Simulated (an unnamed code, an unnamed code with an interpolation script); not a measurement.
# TlInSe2 (I4/mcm): what limits a Wannier interpolation of GW, part 2 of 2

Wanted: errors and cost of interpolated bands of TlInSe2 (I4/mcm) under coarser or faulty settings.

unnamed code; maximally localised Wannier functions, LDA, plane waves, PAW; PAW set soft_1. Known limits of the many-body steps: not at the basis limit; no spin-orbit coupling; coarse k mesh.

So far. Step 3 (Wannier model on 4×4×4): Near the gap the model misses directly solved bands by 6.1 meV r.m.s. and by 46 meV at most in the window tested. This tests the starting bands, not the corrections carried with them. Step 5 (G0W0: 4×4×4 mesh, 747 empty bands, screening to 130 eV …): The G0W0 gap on the mesh is 1.157 eV.

## 6. G0W0: 2×2×2 mesh, 747 empty bands, screening to 130 eV, PAW set soft_1 files

Level of this step: G0W0 on LDA, plane waves, PAW; PAW set soft_1 (unnamed code).

input.yaml reads:

```yaml
crystal:
  lattice:
    - [-4.032, 4.032, 3.4165]
    - [4.032, -4.032, 3.4165]
    - [4.032, 4.032, -3.4165]
  atoms:
    - { symbol: Tl, position: [0.25, 0.25, 0.0] }
    - { symbol: Tl, position: [0.75, 0.75, 0.0] }
    - { symbol: In, position: [0.75, 0.25, 0.5] }
    - { symbol: In, position: [0.25, 0.75, 0.5] }
    - { symbol: Se, position: [0.674, 0.174, 0.848] }
    - { symbol: Se, position: [0.174, 0.326, 0.5] }
    - { symbol: Se, position: [0.326, 0.826, 0.152] }
    - { symbol: Se, position: [0.826, 0.674, 0.5] }
kpoints:
  mp_grid: { grid: [2, 2, 2] }
hamiltonian:
  xc: lda
  pseudopotentials: { kind: paw, paw: { folder: soft_1 }, xc_functional: pbe }
scf:
  occupations: { method: fixed }
gw:
  n_empty_bands: 747
  ecut_chi: 130.0
  qp_bands: [v14, c7]
  screening: { model: contour_deformation }
```

Run with:

```
$ dft run input.yaml --threads 2 --pin off --max-ram 92160MiB --backend cuda --events-out ev --progress --plain --runs-dir out --devices 1 --max-vram 13GiB
```

Numbers of over 12 decimals in the logs are rounded to 6 here.

What it wrote:

```text
GPUs: using 1 of 1 available (devices: 1).
[...]
GPU FFT provider: cuFFT
GPU libraries: cuBLAS 13.8.2, cuFFT 12.4.0, cuSOLVER 12.3.4
Crystal: 8 atoms, lattice volume = 222.168 Å³
Basis set: ecut = 420 eV, 4367 PW (Γ)
Bands: 70, of which v1, the nominal top of the filled ones, is band 58 counted from 1 (57 counted from 0)
Symmetry: 16 space group operations
[...]
k-points: 4 of 8
[...]
0    52      4.1591   -15.5583     2.8069   -12.3827  0.6770     3.7914     3.7904  root
[...]
3    62     10.0492    -8.5187    -3.8417   -12.7365  0.7740    10.4278    10.4253  root
     3    63     10.4970    -7.3613    -4.0179   -11.7528  0.7704    10.8736    10.8706  root
     3    64     10.4970    -7.3613    -4.0179   -11.7528  0.7704    10.8736    10.8706  root
     3    65     10.8858   -11.0781    -4.6402   -16.2966  0.7435    11.4744    11.4639  root
[key lines of the parts left out:]
SCF converged after 9 iterations
Free energy (F): -54747.476329 eV
Fermi energy:    7.648761 eV
```

Wall time 18 s (1 × NVIDIA H100 80GB HBM3 (shared by 6 runs) with 2 threads of AMD EPYC 7R13 (Zen 3), shared host); peak memory 1.7 GiB; 19 s of CPU time.

The G0W0 gap on the mesh is 1.144 eV.

## 7. G0W0: 4×4×4 mesh, 347 empty bands, screening to 78 eV, PAW set soft_1 files

input.yaml, as its differences from that of step 6:

```diff
@@ -15,3 +15,3 @@
 kpoints:
-  mp_grid: { grid: [2, 2, 2] }
+  mp_grid: { grid: [4, 4, 4] }
 hamiltonian:
@@ -22,4 +22,4 @@
 gw:
-  n_empty_bands: 747
-  ecut_chi: 130.0
+  n_empty_bands: 347
+  ecut_chi: 78
   qp_bands: [v14, c7]
```

What it wrote:

```text
GPUs: using 1 of 1 available (devices: 1).
[...]
GPU FFT provider: cuFFT
GPU libraries: cuBLAS 13.8.2, cuFFT 12.4.0, cuSOLVER 12.3.4
Crystal: 8 atoms, lattice volume = 222.168 Å³
Basis set: ecut = 420 eV, 4367 PW (Γ)
Bands: 70, of which v1, the nominal top of the filled ones, is band 58 counted from 1 (57 counted from 0)
Symmetry: 16 space group operations
[...]
k-points: 13 of 64
[...]
0    52      4.1524   -15.5634     2.9500   -12.3888  0.6744     3.9274     3.9278  root
[...]
12    62     10.0492    -8.7189    -3.4573   -12.7397  0.7787    10.6185    10.6127  root
    12    63     10.5011    -7.4979    -3.7163   -11.7533  0.7740    11.0464    11.0401  root
    12    64     10.5011    -7.4979    -3.7163   -11.7533  0.7740    11.0464    11.0401  root
    12    65     10.8742   -11.1534    -4.2952   -16.2987  0.7432    11.7442    11.7243  root
[key lines of the parts left out:]
SCF converged after 9 iterations
Free energy (F): -54747.576216 eV
Fermi energy:    7.643054 eV
```

Elapsed: 83 s, on 1 × NVIDIA H100 80GB HBM3 (shared by 6 runs) with 2 threads; peak memory 1.8 GiB; 2 min of CPU time.

The G0W0 gap on the mesh is 1.026 eV.

## 8. G0W0: 4×4×4 mesh, 747 empty bands, screening to 130 eV, plasmon pole, PAW set soft_1 files

input.yaml, as its differences from that of step 7:

```diff
@@ -22,5 +22,5 @@
 gw:
-  n_empty_bands: 347
-  ecut_chi: 78
+  n_empty_bands: 747
+  ecut_chi: 130.0
   qp_bands: [v14, c7]
-  screening: { model: contour_deformation }
+  screening: { model: godby_needs }
```

What it wrote:

```text
GPUs: using 1 of 1 available (devices: 1).
[...]
GPU FFT provider: cuFFT
GPU libraries: cuBLAS 13.8.2, cuFFT 12.4.0, cuSOLVER 12.3.4
Crystal: 8 atoms, lattice volume = 222.168 Å³
Basis set: ecut = 420 eV, 4367 PW (Γ)
Bands: 70, of which v1, the nominal top of the filled ones, is band 58 counted from 1 (57 counted from 0)
Symmetry: 16 space group operations
[...]
k-points: 13 of 64
[...]
0    52      4.1524   -15.5634     2.5919   -12.3888  0.7678     3.5693     3.5698  root
[...]
12    62     10.0492    -8.7189    -3.6159   -12.7397  0.8084    10.4551    10.4541  root
    12    63     10.5011    -7.4979    -3.8567   -11.7533  0.8076    10.9008    10.8998  root
    12    64     10.5011    -7.4979    -3.8567   -11.7533  0.8076    10.9008    10.8998  root
    12    65     10.8742   -11.1534    -4.4260   -16.2987  0.7915    11.5988    11.5935  root
[key lines of the parts left out:]
SCF converged after 9 iterations
Free energy (F): -54747.576216 eV
Fermi energy:    7.643054 eV
```

Run time: 6.4 min. Hardware: 1 × NVIDIA H100 80GB HBM3 (shared by 6 runs) with 2 threads; peak memory 7.8 GiB.

The G0W0 gap on the mesh is 1.088 eV.

## 9. Interpolated results

Times are wall times on 1 × NVIDIA H100 80GB HBM3 (shared by 6 runs) with 2 threads of AMD EPYC 7R13 (Zen 3), shared host, good to a factor of about two.

| GW mesh | empty bands | cutoff (eV) | frequency | gap on mesh (eV) | gap over zone (eV) | direct gap (eV) | valence width (eV) | GW time |
| --- | --- | --- | --- | --- | --- | --- | --- | --- |
| 4×4×4 | 747 | 130 | contour deformation | 1.157 | 1.157 | 1.157 | 7.073 | 2.1 min |
| 2×2×2 | 747 | 130 | contour deformation | 1.144 | 1.167 | 1.167 | 7.072 | 18 s |
| 4×4×4 | 347 | 78 | contour deformation | 1.026 | 1.026 | 1.026 | 7.174 | 83 s |
| 4×4×4 | 747 | 130 | plasmon pole | 1.088 | 1.088 | 1.088 | 7.314 | 6.4 min |

## 10. Outcome

- 4×4×4 mesh, 747 empty bands, screening to 130 eV, PAW set soft_1 files: 1.16 eV
- 2×2×2 mesh, 747 empty bands, screening to 130 eV, PAW set soft_1 files: 1.17 eV
- 4×4×4 mesh, 347 empty bands, screening to 78 eV, PAW set soft_1 files: 1.03 eV
- 4×4×4 mesh, 747 empty bands, screening to 130 eV, plasmon pole, PAW set soft_1 files: 1.09 eV

**Reading.** The largest change, −0.13 eV in the gap over the zone, comes with 4×4×4 mesh, 347 empty bands, screening to 78 eV, PAW set soft_1 files. The first run is a reference, not a converged one, and where a row moves several settings no single cause can be named. Rows on another GW mesh add that mesh's corrections to the bands of the one model. Coarser Wannier mesh (4×4×4): the miss near the gap goes from under 1 (the model on 8×8×8) to 6 meV and the total spread from 91.7 to 84.1 Å². With 2×2×2 mesh, 747 empty bands, screening to 130 eV, PAW set soft_1 files the gap over the zone moves by +0.01 eV and that on the mesh by −0.01 eV. With 4×4×4 mesh, 347 empty bands, screening to 78 eV, PAW set soft_1 files the gap over the zone moves by −0.13 eV and that on the mesh by −0.13 eV. With 4×4×4 mesh, 747 empty bands, screening to 130 eV, plasmon pole, PAW set soft_1 files the gap over the zone moves by −0.07 eV and that on the mesh by −0.07 eV. Gaps over the zone and on the mesh differ where an edge lies off the mesh, or where a GW run starts from another density: the starting gap over the zone is 0.426 eV, on the GW meshes it is 0.426 eV and 0.402 eV. Where an edge is built on 6p states of lead, bismuth or thallium, scalar-relativistic gaps usually stand too wide, by a few tenths to over one eV. The many-body steps are scalar-relativistic: spin-orbit coupling is not in them.

[Paths, hosts, dates, memory and timing lines, banners, echoed tables and standing remarks are left out of the program output.]

[Logs are printed without paths, hosts, clocks, repeated set-up lines and the standing remarks that a program may print on its own settings, such as how far it seeks lower states.]

[Runs of the session that timed out or met a known fault of the program may be left out.]

[Hosts, paths, dates, database ids (printed as entryN), source tags and the programs' standing remarks are cut or masked in the printed files.]
